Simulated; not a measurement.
# MgTe: what the settings do to the optical spectrum, part 2 of 2

Aim: to see which settings the spectrum of MgTe depends on, and what each costs.

DFT, LDA, plane-wave PAW, default files, scalar-relativistic, independent-particle optical response without local fields.

So far. Step 6 (Scissors of 1.6 eV): ε∞ goes from 6.35 to 5.07, the least direct gap goes from 2.32 to 3.92 eV, the onset goes from 2.50 to 4.06 eV and the main peak goes from 4.44 to 6.04 eV, at about the same cost.

## 7. Scissors of 2 eV

The input, input.yaml:

```yaml
crystal:
  lattice:
    - [4.52, 0.0, 0.0]
    - [-2.26, 3.9144348251, 0.0]
    - [0.0, 0.0, 7.33]
  atoms:
    - { symbol: Te, position: [0.6666666667, 0.3333333333, 0.885] }
    - { symbol: Te, position: [0.3333333333, 0.6666666667, 0.385] }
    - { symbol: Mg, position: [0.6666666667, 0.3333333333, 0.5] }
    - { symbol: Mg, position: [0.3333333333, 0.6666666667, 0.0] }
kpoints:
  mp_grid: { grid: [6, 6, 4] }
scf:
  occupations: { method: fixed }
hamiltonian:
  xc: lda
  pseudopotentials: { kind: paw }
output:
  optics:
    e_range: [0, 14]
    de: 0.05
    sigma: 0.1
    scissors: 2.0
    nscf_kmesh: { grid: [6, 6, 3] }
    bands: { spectra_wanted_up_to: 14 }
```

The run is started by

```sh
$ dft run input.yaml --threads 4 --pin off --max-ram 8192MiB --backend cpu --events-out ev --progress --plain --runs-dir out
```

Numbers of over 12 decimals in the logs are rounded to 6 here.

Output:

```text
[...]
Crystal: 4 atoms, lattice volume = 129.691 Å³
Basis set: ecut = 420 eV, 2539 PW (Γ)
Bands: 32, of which v1, the nominal top of the filled ones, is band 26 counted from 1 (25 counted from 0)
[...]
k-points: 21 of 144 (time reversal used)
[...]
SCF 1 converged in 9 iterations: F = -17460.969646 eV  dr2 = 2.50e-12
[...]
SCF converged after 9 iterations
Free energy (F): -17460.969646 eV
[...]
Fermi energy:    4.563593 eV
[...]
(head of the table of spectra)
# eps_inf(xx yy zz) = 4.826045 4.826045 4.900182
# eps_inf_bands = all
# eps_inf_summed_bands(xx yy zz) = 4.757890 4.757890 4.831190
# eps_inf_completed(xx yy zz) = 4.826045 4.826045 4.900182
# k_sum = mesh_cells
# eps2_relative_error = 0.0012
# eps_inf_relative_error = 0.0038
# f_sum_n_eff(xx yy zz) = 20.499202 20.499202 20.392147 of n_electrons = 52.000000
# f_sum_n_eff_momentum_only(xx yy zz) = 14.823407 14.823407 14.798209
# n_bands = 58
# n_bands_set_by = photon_energy
# valid_up_to_ev = 20.492756
# evaluated_top_ev = 98.050000
# all_electron_strengths = true
# band_completion = completed
# lanczos_steps = 8
# wanted_up_to_ev = 14.000000
# change_inside_cells = 0.0007 (estimated)
```

It took 62 s on 4 threads of Intel Xeon at 2.50GHz (Skylake/Cascade Lake), shared host; peak memory 0.92 GiB.

Read-outs, printed or worked out from the files:

```
electronic dielectric constant ε∞, mean over x, y and z (by symmetry where fewer were run) : 4.851
absorption onset, first axis (α over 10⁴ cm⁻¹, or the direct gap if that lies higher)      : 4.453 eV
main peak of Im epsilon, first axis                                                        : 6.442 eV
least direct gap on the mesh                                                               : 4.317 eV
bands summed                                                                               : 58
spectra valid up to                                                                        : 20.49 eV
electrons in the f-sum                                                                     : 20.50
```

The runs together, line E ∥ x or y. Table of Im ε, E ∥ x or y by photon energy; read off at these points:

| photon energy (eV) | base run | scissors of 2 eV |
| --- | --- | --- |
| 2.250 | 3.9e-4 | 0 |
| 2.500 | 0.235 | 0 |
| 2.750 | 0.692 | 0 |
| 3.000 | 0.942 | 0 |
| 3.250 | 1.17 | 0 |
| 3.500 | 2.40 | 0 |
| 3.750 | 6.36 | 0 |
| 4.000 | 8.65 | 0 |
| 4.250 | 14.8 | 3.9e-4 |
| 4.450 | 21.6 | 0.119 |
| 4.500 | 20.7 | 0.234 |
| 4.750 | 12.8 | 0.692 |
| 5.000 | 9.11 | 0.941 |
| 5.250 | 11.1 | 1.17 |
| 5.500 | 9.48 | 2.40 |
| 5.750 | 9.26 | 6.36 |
| 6.000 | 8.41 | 8.65 |
| 6.250 | 7.30 | 14.8 |
| 6.450 | 7.41 | 21.6 |
| 6.500 | 7.45 | 20.7 |
| 6.750 | 6.03 | 12.8 |
| 7.000 | 4.57 | 9.11 |
| 7.250 | 3.85 | 11.1 |
| 7.500 | 3.25 | 9.49 |
| 7.750 | 3.17 | 9.26 |
| 8.000 | 2.49 | 8.41 |
| 8.250 | 2.14 | 7.30 |
| 8.500 | 1.79 | 7.45 |
| 8.750 | 1.52 | 6.03 |
| 9.000 | 1.36 | 4.57 |
| 9.250 | 1.19 | 3.85 |
| 9.500 | 1.02 | 3.25 |
| 9.750 | 0.966 | 3.17 |
| 10.000 | 0.791 | 2.49 |
| 10.250 | 0.695 | 2.14 |
| 10.500 | 0.638 | 1.79 |
| 10.750 | 0.538 | 1.52 |
| 11.000 | 0.480 | 1.36 |
| 11.250 | 0.451 | 1.19 |
| 11.500 | 0.420 | 1.02 |
| 11.750 | 0.373 | 0.966 |
| 12.000 | 0.393 | 0.791 |
| 12.250 | 0.454 | 0.695 |
| 12.500 | 0.453 | 0.638 |
| 12.750 | 0.489 | 0.538 |
| 13.000 | 0.470 | 0.480 |
| 13.250 | 0.433 | 0.451 |
| 13.500 | 0.382 | 0.420 |
| 13.750 | 0.344 | 0.373 |
| 14.000 | 0.301 | 0.393 |

ε∞ goes from 6.35 to 4.85, the least direct gap goes from 2.32 to 4.32 eV, the onset goes from 2.50 to 4.45 eV and the main peak goes from 4.44 to 6.44 eV, at about the same cost.

## 8. Cost and result

Times are for 4 threads of Intel Xeon at 2.50GHz (Skylake/Cascade Lake), shared host. Results by setting:

```
no.                 run  least direct gap on the mesh (eV)  absorption onset, first axis (α over 10⁴ cm⁻¹, or the direct gap if that lies higher) (eV)  electronic dielectric constant ε∞, mean over x, y and z (by symmetry where fewer were run)  main peak of Im epsilon, first axis (eV)  time  memory (GiB)
  1            spectrum                              2.317                                                                                       2.500                                                                                       6.346                                     4.442  72 s           1.0
  2  scissors of 0.4 eV                              2.717                                                                                       2.885                                                                                       5.954                                     4.842  68 s          0.98
  3  scissors of 0.8 eV                              3.117                                                                                       3.274                                                                                       5.619                                     5.242  76 s          0.96
  4  scissors of 1.2 eV                              3.517                                                                                       3.665                                                                                       5.329                                     5.642  67 s          0.99
  5  scissors of 1.6 eV                              3.917                                                                                       4.058                                                                                       5.075                                     6.042  68 s          0.97
  6    scissors of 2 eV                              4.317                                                                                       4.453                                                                                       4.851                                     6.442  62 s          0.92
```

## 9. Outcome

```json
{"electronic dielectric constant ε∞, mean over x, y and z (by symmetry where fewer were run) (independent particles)": "6.35", "absorption onset, first axis (α over 10⁴ cm⁻¹, or the direct gap if that lies higher)": "2.50 eV", "main peak of Im epsilon, first axis": "4.44 eV", "photocurrent from vertical transitions in a film 500 nm thick on a perfect mirror (two passes), AM1.5G, no front reflection, all carriers collected": "6.41 mA/cm²"}
```

**Reading.** ε∞ moves most in “scissors of 2 eV” (-24 %), “scissors of 1.6 eV” (-20 %) and “scissors of 1.2 eV” (-16 %). The absorption coefficient passes 10⁴ cm⁻¹ at 2.50 eV, inside the visible range. Across the runs of step 8 the least direct gap on the mesh runs from 2.32 eV (spectrum) to 4.32 eV (scissors of 2 eV). Excitons and phonon-assisted transitions are missing, and so are local fields; LDA gaps are as a rule too small, which pulls the onset down and ε∞ up. In the base run ε includes the program's bounded estimate of what the bands above those summed add. Spin-orbit coupling is left out although heavy atoms are present.

[Logs are printed without paths, hosts, clocks, repeated set-up lines and the standing remarks that a program may print on its own settings, such as how far it seeks lower states.]

[Hosts, paths, dates, database ids (printed as entryN), source tags and the programs' standing remarks are cut or masked in the printed files.]
